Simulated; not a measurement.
# VClO: parallel and opposed starts, part 2 of 2

A self-consistent run ends on one state, which hangs on the start. Several orders of VClO are therefore started and their energies compared.

Plane-wave spin-polarised DFT; first run at PBEsol with U = 3.2 eV on V d; each input names its own settings.

So far, largest site moment (μB): step 2 (run 1 (ferro ++)) 1.53.

## Step 3: Start 2: antiferro +−

Level of this step: PBEsol with U = 3.2 eV on V d; plane-wave spin-polarised DFT, collinear, default PAW files, self-consistent single point.

Now an order with opposed moments, at the same cutoff and smearing.

To compare like with like, the orbital state of the lowest run so far is carried over.

input.yaml

```yaml
crystal:
  lattice:
    - [3.3, 0.0, 0.0]
    - [0.0, 3.78, 0.0]
    - [0.0, 0.0, 7.91]
  atoms:
    - { symbol: V, position: [0.0, 0.5, 0.1148], spin: 2.0 }
    - { symbol: V, position: [0.5, 0.0, 0.8852], spin: -2.0 }
    - { symbol: Cl, position: [0.5, 0.5, 0.3279] }
    - { symbol: Cl, position: [0.0, 0.0, 0.6721] }
    - { symbol: O, position: [0.5, 0.5, 0.9542] }
    - { symbol: O, position: [0.0, 0.0, 0.0458] }
magnetization:
  spin_polarized: true
kpoints:
  mp_grid: { grid: [8, 6, 4] }
hamiltonian:
  xc: pbesol
  hubbard:
    occupation_matrices:
      a0_more:
        matrix:
          - [0.9196, 0.0, 0.0, -0.2139, 0.0]
          - [0.0, 0.2744, 0.0, 0.0, 0.0]
          - [0.0, 0.0, 0.1421, 0.0, 0.0]
          - [-0.2139, 0.0, 0.0, 0.3353, 0.0]
          - [0.0, 0.0, 0.0, 0.0, 0.9916]
      a0_less:
        matrix:
          - [0.0923, 0.0, 0.0, 0.0576, 0.0]
          - [0.0, 0.2063, 0.0, 0.0, 0.0]
          - [0.0, 0.0, 0.1028, 0.0, 0.0]
          - [0.0576, 0.0, 0.0, 0.1871, 0.0]
          - [0.0, 0.0, 0.0, 0.0, 0.0725]
      a1_more:
        matrix:
          - [0.9196, 0.0, 0.0, -0.2139, 0.0]
          - [0.0, 0.2744, 0.0, 0.0, 0.0]
          - [0.0, 0.0, 0.1421, 0.0, 0.0]
          - [-0.2139, 0.0, 0.0, 0.3353, 0.0]
          - [0.0, 0.0, 0.0, 0.0, 0.9916]
      a1_less:
        matrix:
          - [0.0923, 0.0, 0.0, 0.0576, 0.0]
          - [0.0, 0.2063, 0.0, 0.0, 0.0]
          - [0.0, 0.0, 0.1028, 0.0, 0.0]
          - [0.0576, 0.0, 0.0, 0.1871, 0.0]
          - [0.0, 0.0, 0.0, 0.0, 0.0725]
    sites:
      - { site: 0, l: d, u_eff: 3.2, starting_ns: [{ spin: up, occupation_matrix: a0_more }, { spin: down, occupation_matrix: a0_less }] }
      - { site: 1, l: d, u_eff: 3.2, starting_ns: [{ spin: up, occupation_matrix: a1_less }, { spin: down, occupation_matrix: a1_more }] }
    projectors: ortho-atomic
scf:
  occupations: { method: fermi_dirac, width: 0.02 }
  lower_state_search: "off"
checkpoint:
  write: ground.run
  compress: false
  write_wavefunctions: false
  write_every: 100000
```

Launch:

```console
$ dft run input.yaml --threads 4 --pin off --max-ram 8192MiB --backend cpu --events-out ev --progress --plain --runs-dir out
```

Numbers of over 12 decimals in the logs are rounded to 6 here.

Output:

```text
[...]
Crystal: 6 atoms, lattice volume = 98.669 Å³
Basis set: ecut = 420 eV, 1957 PW (Γ)
Bands: 34, of which v1, the nominal top of the filled ones, is band 26 counted from 1 (25 counted from 0)
Symmetry: 4 space group operations
[...]
k-points: 60 of 192 (time reversal used)
[...]
Starting moments: Σ|m| = 4 μB on 2 of 6 sites
Starting magnetic order: antiferromagnet; an inversion exchanges its spin sublattices: spin-degenerate at every k-point
[...]
SCF iter   1: F=—  HF=-9023.114773 eV  |F-HF|=—  |Δ(HF+E_count)|=         —  Δρ=1.13e-1 (↑1.13e-1 ↓1.13e-1)  dr2=1.29e2  dr2_m=1.13e0  M=0.000 μB ∫|m|=6.194 μB  β_m=1.00  ethr=3.10e-3  ⟨swp⟩=6.6  Hψ=16916  notcnv=0
[...]
SCF iter  15: F=-9015.568946 eV  HF=-9015.568946 eV  |F-HF|=8.21e-8  |Δ(HF+E_count)|=   2.00e-8  Δρ=4.72e-6 (↑4.05e-6 ↓4.72e-6)  dr2=8.71e-8  dr2_m=3.83e-10  M=0.000 μB ∫|m|=4.142 μB  ethr=1.95e-11  ⟨swp⟩=1.0  Hψ=12296  notcnv=0
SCF 1 converged in 15 iterations: F = -9015.568946 eV  dr2 = 8.71e-8
[...]
SCF converged after 15 iterations
an eigenvalue changed by more than its tolerance at an iteration that met the thresholds in force, so the SCF went on 2 times, its first undamped step at iteration 14: the last check found none over its tolerance
Magnetization: 0.0000 μB (26.0000 up, 26.0000 down)
Absolute magnetization: 4.1472 μB (∫|ρ↑−ρ↓|, with the PAW one-centre terms)
[...]
Per-site moments (μB) at R_I (Å): [(1.506723, 0.811482), (-1.506733, 0.811482), (-0.011377, 0.972995), (0.011378, 0.972995), (0.00797875, 0.811482), (-0.00797731, 0.811482)]
Free energy (F): -9015.568946 eV
[...]
Internal energy: -9015.568946 eV  (E = F + TS)
E sigma→0 (E₀):  -9015.568946 eV
Fermi energy:    7.132244 eV
[...]
--- Specified on-site occupations, and those of the state reported ---
  electrons in the specified blocks: 6.6480 specified, 6.6412 found
  site 0 (l=d) ↑: largest change of an orbital's occupation 0.0145; electrons 2.6630 specified, 2.6452 found; spectral distance 0.0111
  site 1 (l=d) ↓: largest change of an orbital's occupation 0.0145; electrons 2.6630 specified, 2.6452 found; spectral distance 0.0111
[...]
Occupation matrices written to <dir>
```

It took 10 s on 4 threads of Intel Xeon Platinum 8488C (Sapphire Rapids), shared host; peak memory 0.73 GiB; 40 s of CPU time.

Site moment by atom:

```
atom  site moment (μB)
  V1              1.51
  V2             -1.51
 Cl3             -0.01
 Cl4              0.01
  O5              0.01
  O6             -0.01
```

The run ends antiferromagnetic, with moments up to 1.51 μB, 4.68 meV an atom above the first run in free energy.

## Step 4: Start 3: antiferro q=(1/2,1/2,0) +−+−

Wavevectors q are in fractions of the reciprocal vectors of the first cell as typed.

The shells start from the occupation matrices of the lowest run so far, in the hope that the orders share one orbital state.

The cell is doubled to 12 atoms to hold this order.

Edit input.yaml of step 3 so:

```diff
@@ -2,12 +2,18 @@
   lattice:
-    - [3.3, 0.0, 0.0]
-    - [0.0, 3.78, 0.0]
+    - [6.6, 0.0, 0.0]
+    - [3.3, 3.78, 0.0]
     - [0.0, 0.0, 7.91]
   atoms:
-    - { symbol: V, position: [0.0, 0.5, 0.1148], spin: 2.0 }
-    - { symbol: V, position: [0.5, 0.0, 0.8852], spin: -2.0 }
+    - { symbol: V, position: [0.75, 0.5, 0.1148], spin: 2.0 }
+    - { symbol: V, position: [0.25, 0.5, 0.1148], spin: -2.0 }
+    - { symbol: V, position: [0.25, 0.0, 0.8852], spin: 2.0 }
+    - { symbol: V, position: [0.75, 0.0, 0.8852], spin: -2.0 }
+    - { symbol: Cl, position: [0.0, 0.5, 0.3279] }
     - { symbol: Cl, position: [0.5, 0.5, 0.3279] }
     - { symbol: Cl, position: [0.0, 0.0, 0.6721] }
+    - { symbol: Cl, position: [0.5, 0.0, 0.6721] }
+    - { symbol: O, position: [0.0, 0.5, 0.9542] }
     - { symbol: O, position: [0.5, 0.5, 0.9542] }
     - { symbol: O, position: [0.0, 0.0, 0.0458] }
+    - { symbol: O, position: [0.5, 0.0, 0.0458] }
 magnetization:
@@ -15,3 +21,3 @@
 kpoints:
-  mp_grid: { grid: [8, 6, 4] }
+  mp_grid: { grid: [5, 6, 3] }
 hamiltonian:
@@ -50,3 +56,5 @@
       - { site: 0, l: d, u_eff: 3.2, starting_ns: [{ spin: up, occupation_matrix: a0_more }, { spin: down, occupation_matrix: a0_less }] }
-      - { site: 1, l: d, u_eff: 3.2, starting_ns: [{ spin: up, occupation_matrix: a1_less }, { spin: down, occupation_matrix: a1_more }] }
+      - { site: 1, l: d, u_eff: 3.2, starting_ns: [{ spin: up, occupation_matrix: a0_less }, { spin: down, occupation_matrix: a0_more }] }
+      - { site: 2, l: d, u_eff: 3.2, starting_ns: [{ spin: up, occupation_matrix: a1_more }, { spin: down, occupation_matrix: a1_less }] }
+      - { site: 3, l: d, u_eff: 3.2, starting_ns: [{ spin: up, occupation_matrix: a1_less }, { spin: down, occupation_matrix: a1_more }] }
     projectors: ortho-atomic
```

Output:

```text
[...]
Crystal: 12 atoms, lattice volume = 197.339 Å³
Basis set: ecut = 420 eV, 3881 PW (Γ)
Bands: 68, of which v1, the nominal top of the filled ones, is band 52 counted from 1 (51 counted from 0)
Symmetry: 4 space group operations
[...]
k-points: 32 of 90
[...]
Starting moments: Σ|m| = 8 μB on 4 of 12 sites
[...]
Free energy (F): -18031.238534 eV
[...]
Internal energy: -18031.238534 eV  (E = F + TS)
E sigma→0 (E₀):  -18031.238534 eV
Fermi energy:    7.075060 eV
[...]
--- Specified on-site occupations, and those of the state reported ---
  electrons in the specified blocks: 13.2960 specified, 13.2994 found
[...]
Occupation matrices written to <dir>
[key lines of the parts left out:]
SCF converged after 16 iterations
Magnetization: 0.0000 μB (52.0000 up, 52.0000 down)
```

Run time: 14 s. Hardware: 4 threads; peak memory 1.3 GiB; 55 s of CPU time.

Site moment by atom:

| atom | site moment (μB) |
| --- | --- |
| V1 | 1.51 |
| V2 | -1.51 |
| V3 | 1.51 |
| V4 | -1.51 |
| Cl5 | 0.00 |
| Cl6 | 0.00 |
| Cl7 | 0.00 |
| Cl8 | 0.00 |
| O9 | 0.00 |
| O10 | 0.00 |
| O11 | 0.00 |
| O12 | 0.00 |

The run ends antiferromagnetic, with moments up to 1.51 μB, 3.71 meV an atom below the first run in free energy.

## Step 5: Order 4, typed as antiferro q=(1/2,0,0) +−+−

A self-consistent run from these starting moments shows which magnetic state they lead to.

The shells start from the occupation matrices of the lowest run so far, in the hope that the orders share one orbital state.

This order needs a doubled cell of 12 atoms.

This run holds the same structure in another cell (b 5.018 → 3.780 Å, γ 48.9 → 90.0°).

input.yaml

```yaml
crystal:
  lattice:
    - [6.6, 0.0, 0.0]
    - [0.0, 3.78, 0.0]
    - [0.0, 0.0, 7.91]
  atoms:
    - { symbol: V, position: [0.0, 0.5, 0.1148], spin: 2.0 }
    - { symbol: V, position: [0.5, 0.5, 0.1148], spin: -2.0 }
    - { symbol: V, position: [0.25, 0.0, 0.8852], spin: 2.0 }
    - { symbol: V, position: [0.75, 0.0, 0.8852], spin: -2.0 }
    - { symbol: Cl, position: [0.25, 0.5, 0.3279] }
    - { symbol: Cl, position: [0.75, 0.5, 0.3279] }
    - { symbol: Cl, position: [0.0, 0.0, 0.6721] }
    - { symbol: Cl, position: [0.5, 0.0, 0.6721] }
    - { symbol: O, position: [0.25, 0.5, 0.9542] }
    - { symbol: O, position: [0.75, 0.5, 0.9542] }
    - { symbol: O, position: [0.0, 0.0, 0.0458] }
    - { symbol: O, position: [0.5, 0.0, 0.0458] }
magnetization:
  spin_polarized: true
kpoints:
  mp_grid: { grid: [4, 6, 4] }
hamiltonian:
  xc: pbesol
  hubbard:
    occupation_matrices:
      a0_more:
        matrix:
          - [0.9224, 0.0, 0.0, -0.2079, -0.0002]
          - [0.0, 0.2692, -0.0008, 0.0, 0.0]
          - [0.0, -0.0008, 0.141, 0.0, 0.0]
          - [-0.2079, 0.0, 0.0, 0.3271, 0.0003]
          - [-0.0002, 0.0, 0.0, 0.0003, 0.9909]
      a0_less:
        matrix:
          - [0.0961, 0.0, 0.0, 0.0615, -0.0001]
          - [0.0, 0.2107, -0.0003, 0.0, 0.0]
          - [0.0, -0.0003, 0.103, 0.0, 0.0]
          - [0.0615, 0.0, 0.0, 0.1871, -0.0004]
          - [-0.0001, 0.0, 0.0, -0.0004, 0.0774]
      a1_more:
        matrix:
          - [0.9224, 0.0, 0.0, -0.2079, -0.0002]
          - [0.0, 0.2692, -0.0008, 0.0, 0.0]
          - [0.0, -0.0008, 0.141, 0.0, 0.0]
          - [-0.2079, 0.0, 0.0, 0.3271, 0.0003]
          - [-0.0002, 0.0, 0.0, 0.0003, 0.9909]
      a1_less:
        matrix:
          - [0.0961, 0.0, 0.0, 0.0615, -0.0001]
          - [0.0, 0.2107, -0.0003, 0.0, 0.0]
          - [0.0, -0.0003, 0.103, 0.0, 0.0]
          - [0.0615, 0.0, 0.0, 0.1871, -0.0004]
          - [-0.0001, 0.0, 0.0, -0.0004, 0.0774]
    sites:
      - { site: 0, l: d, u_eff: 3.2, starting_ns: [{ spin: up, occupation_matrix: a0_more }, { spin: down, occupation_matrix: a0_less }] }
      - { site: 1, l: d, u_eff: 3.2, starting_ns: [{ spin: up, occupation_matrix: a0_less }, { spin: down, occupation_matrix: a0_more }] }
      - { site: 2, l: d, u_eff: 3.2, starting_ns: [{ spin: up, occupation_matrix: a1_more }, { spin: down, occupation_matrix: a1_less }] }
      - { site: 3, l: d, u_eff: 3.2, starting_ns: [{ spin: up, occupation_matrix: a1_less }, { spin: down, occupation_matrix: a1_more }] }
    projectors: ortho-atomic
scf:
  occupations: { method: fermi_dirac, width: 0.02 }
  lower_state_search: "off"
checkpoint:
  write: ground.run
  compress: false
  write_wavefunctions: false
  write_every: 100000
```

Output:

```text
[...]
Free energy (F): -18031.189052 eV
[...]
Internal energy: -18031.189052 eV  (E = F + TS)
E sigma→0 (E₀):  -18031.189052 eV
Fermi energy:    7.131263 eV
[...]
--- Specified on-site occupations, and those of the state reported ---
  electrons in the specified blocks: 13.2996 specified, 13.2902 found
[...]
Occupation matrices written to <dir>
[key lines of the parts left out:]
SCF converged after 20 iterations
Magnetization: 0.0000 μB (52.0000 up, 52.0000 down)
```

Wall time 33 s (4 threads); peak memory 1.6 GiB; 2.2 min of CPU time.

The run ends antiferromagnetic, with moments up to 1.51 μB, 0.417 meV an atom above the first run in free energy.

## Step 6: Run 5 (ferro ++)

The same order again, its shells started from the orbital state of the lowest run.

input.yaml

```yaml
crystal:
  lattice:
    - [3.3, 0.0, 0.0]
    - [0.0, 3.78, 0.0]
    - [0.0, 0.0, 7.91]
  atoms:
    - { symbol: V, position: [0.0, 0.5, 0.1148], spin: 2.0 }
    - { symbol: V, position: [0.5, 0.0, 0.8852], spin: 2.0 }
    - { symbol: Cl, position: [0.5, 0.5, 0.3279] }
    - { symbol: Cl, position: [0.0, 0.0, 0.6721] }
    - { symbol: O, position: [0.5, 0.5, 0.9542] }
    - { symbol: O, position: [0.0, 0.0, 0.0458] }
magnetization:
  spin_polarized: true
kpoints:
  mp_grid: { grid: [8, 6, 4] }
hamiltonian:
  xc: pbesol
  hubbard:
    occupation_matrices:
      a0_more:
        matrix:
          - [0.9224, 0.0, 0.0, -0.2079, -0.0002]
          - [0.0, 0.2692, -0.0008, 0.0, 0.0]
          - [0.0, -0.0008, 0.141, 0.0, 0.0]
          - [-0.2079, 0.0, 0.0, 0.3271, 0.0003]
          - [-0.0002, 0.0, 0.0, 0.0003, 0.9909]
      a0_less:
        matrix:
          - [0.0961, 0.0, 0.0, 0.0615, -0.0001]
          - [0.0, 0.2107, -0.0003, 0.0, 0.0]
          - [0.0, -0.0003, 0.103, 0.0, 0.0]
          - [0.0615, 0.0, 0.0, 0.1871, -0.0004]
          - [-0.0001, 0.0, 0.0, -0.0004, 0.0774]
      a1_more:
        matrix:
          - [0.9224, 0.0, 0.0, -0.2079, -0.0002]
          - [0.0, 0.2692, -0.0008, 0.0, 0.0]
          - [0.0, -0.0008, 0.141, 0.0, 0.0]
          - [-0.2079, 0.0, 0.0, 0.3271, 0.0003]
          - [-0.0002, 0.0, 0.0, 0.0003, 0.9909]
      a1_less:
        matrix:
          - [0.0961, 0.0, 0.0, 0.0615, -0.0001]
          - [0.0, 0.2107, -0.0003, 0.0, 0.0]
          - [0.0, -0.0003, 0.103, 0.0, 0.0]
          - [0.0615, 0.0, 0.0, 0.1871, -0.0004]
          - [-0.0001, 0.0, 0.0, -0.0004, 0.0774]
    sites:
      - { site: 0, l: d, u_eff: 3.2, starting_ns: [{ spin: up, occupation_matrix: a0_more }, { spin: down, occupation_matrix: a0_less }] }
      - { site: 1, l: d, u_eff: 3.2, starting_ns: [{ spin: up, occupation_matrix: a1_more }, { spin: down, occupation_matrix: a1_less }] }
    projectors: ortho-atomic
scf:
  occupations: { method: fermi_dirac, width: 0.02 }
  lower_state_search: "off"
checkpoint:
  write: ground.run
  compress: false
  write_wavefunctions: false
  write_every: 100000
```

Output:

```text
[...]
Crystal: 6 atoms, lattice volume = 98.669 Å³
Basis set: ecut = 420 eV, 1957 PW (Γ)
Bands: 34, of which v1, the nominal top of the filled ones, is band 26 counted from 1 (25 counted from 0)
Symmetry: 4 space group operations
k-points: 78 of 192
[...]
Starting moments: Σ|m| = 4 μB on 2 of 6 sites
[...]
Free energy (F): -9015.597030 eV
[...]
Internal energy: -9015.597030 eV  (E = F + TS)
E sigma→0 (E₀):  -9015.597030 eV
Fermi energy:    7.090671 eV
[...]
--- Specified on-site occupations, and those of the state reported ---
  electrons in the specified blocks: 6.6498 specified, 6.6482 found
[...]
Occupation matrices written to <dir>
[key lines of the parts left out:]
SCF converged after 15 iterations
Magnetization: 4.0000 μB (28.0000 up, 24.0000 down)
```

It took 9.6 s on 4 threads; peak memory 0.86 GiB; 35 s of CPU time.

The run ends ferromagnetic, with moments up to 1.53 μB.

It ends on the same state as the earlier run of this order.

## Step 7: Run 6 (antiferro +−)

An open shell under U can end in several orbital states, so this order is run again from the occupation matrices of the lowest run so far.

Edit input.yaml of step 6 so:

```diff
@@ -7,3 +7,3 @@
     - { symbol: V, position: [0.0, 0.5, 0.1148], spin: 2.0 }
-    - { symbol: V, position: [0.5, 0.0, 0.8852], spin: 2.0 }
+    - { symbol: V, position: [0.5, 0.0, 0.8852], spin: -2.0 }
     - { symbol: Cl, position: [0.5, 0.5, 0.3279] }
@@ -50,3 +50,3 @@
       - { site: 0, l: d, u_eff: 3.2, starting_ns: [{ spin: up, occupation_matrix: a0_more }, { spin: down, occupation_matrix: a0_less }] }
-      - { site: 1, l: d, u_eff: 3.2, starting_ns: [{ spin: up, occupation_matrix: a1_more }, { spin: down, occupation_matrix: a1_less }] }
+      - { site: 1, l: d, u_eff: 3.2, starting_ns: [{ spin: up, occupation_matrix: a1_less }, { spin: down, occupation_matrix: a1_more }] }
     projectors: ortho-atomic
```

Output:

```text
[...]
Crystal: 6 atoms, lattice volume = 98.669 Å³
Basis set: ecut = 420 eV, 1957 PW (Γ)
Bands: 34, of which v1, the nominal top of the filled ones, is band 26 counted from 1 (25 counted from 0)
Symmetry: 2 space group operations
k-points: 78 of 192 (time reversal used)
[...]
Starting moments: Σ|m| = 4 μB on 2 of 6 sites
[...]
Free energy (F): -9015.568946 eV
[...]
Internal energy: -9015.568946 eV  (E = F + TS)
E sigma→0 (E₀):  -9015.568946 eV
Fermi energy:    7.132248 eV
[...]
--- Specified on-site occupations, and those of the state reported ---
  electrons in the specified blocks: 6.6498 specified, 6.6412 found
[...]
Occupation matrices written to <dir>
[key lines of the parts left out:]
SCF converged after 15 iterations
Magnetization: 0.0000 μB (26.0000 up, 26.0000 down)
```

The job ended after 12 s (4 threads; peak memory 0.84 GiB).

The run ends antiferromagnetic, with moments up to 1.51 μB, 4.68 meV an atom above the first run in free energy.

It ends on the same state as the earlier run of this order.

## Step 8: Energies of the orders

Lowest of the starts tried; no proof of the ground state. Ranking, by row:

| typed order | final state | order kept | energy over the lowest (meV an atom) | energy (meV a magnetic atom) | largest moment (μB) | net moment (μB a cell) | atoms |
| --- | --- | --- | --- | --- | --- | --- | --- |
| antiferro q=(1/2,1/2,0) +-+- | antiferromagnetic | yes | 0 | 0 | 1.51 | 0 | 12 |
| ferro ++ | ferromagnetic | yes | 3.706 | 11.12 | 1.531 | 4 | 6 |
| antiferro q=(1/2,0,0) +-+- | antiferromagnetic | yes | 4.124 | 12.37 | 1.508 | 0 | 12 |
| antiferro +- | antiferromagnetic | yes | 8.387 | 25.16 | 1.507 | 0 | 6 |

## Step 9: Against a Heisenberg model

Couplings from a run on the lowest state (constrained moments), for some of the shells:

```
pair  distance (Å)  mean J (meV)  range within the shell (meV)
 V–V          3.10          1.65                          0.49
 V–V          3.30         -1.58                             0
 V–V          3.78         -3.12                             0
 V–V          5.02       -0.0197                         0.016
 V–V          5.60        0.0546                        0.0052
 V–V          6.18         0.180                         0.012
 V–V          6.59       0.00605                             0
 V–V          6.60        -0.153                             0
```

With E = −Σ J e·e over ordered pairs, summed pair by pair out to 10.30 Å, the orders cost (meV a magnetic atom):

```
                 typed order  self-consistent  from the couplings
antiferro q=(1/2,1/2,0) +-+-              0.0                 0.0
                    ferro ++             11.1                12.2
  antiferro q=(1/2,0,0) +-+-             12.4                13.3
                antiferro +-             25.2                27.5
```

## Step 10: What came out

```yaml
lowest_state_found: antiferromagnetic (typed antiferro q=(1/2,1/2,0) +−+−)
largest_site_moment_in_that_state: 1.51 μB
net_moment_a_cell_in_that_state: 0 μB
next_state: ferromagnetic, 11.1 meV a magnetic atom higher
```

**Reading.** Of the runs that finished, the antiferromagnetic state from the start «antiferro q=(1/2,1/2,0) +−+−» lies lowest, with moments up to 1.51 μB, 11 meV a magnetic atom below the next, a ferromagnetic state. The moments on V change by no more than 2 % between the orders, so they keep their size. A coupling run on the lowest state with moments reads a negative rotation (-0.026 meV a cell at q = (0.00, 0.00, 0.33) of its cell, a point of a coarse mesh), so another order, collinear or not, may lie lower; for orders in the ranking the self-consistent energies outweigh this reading. The couplings rank the orders as the self-consistent runs do; the largest miss is 2.29 meV, on an order at 25.2 meV.

Caveats: The k meshes of the cells are not all equivalent, which blurs small differences. Only the starts of this study were tried; further patterns, canted and longer-period orders are not in the ranking. The cell is a database entry; whether it is the phase that this substance takes at low temperature was not checked, so the results belong to this structure alone. The program's own search for lower states was off in the run that this rests on.

[Logs and program files are shortened in this print: banners, set-up blocks, solver, clock and traceback lines can be left out without a mark of their own.]

[Logs are printed without paths, hosts, clocks, repeated set-up lines and the standing remarks that a program may print on its own settings, such as how far it seeks lower states.]

[Hosts, paths, dates, database ids (printed as entryN), source tags and the programs' standing remarks are cut or masked in the printed files.]

[Where a cell is said to come from a database of computed structures, the database is the Materials Project.]
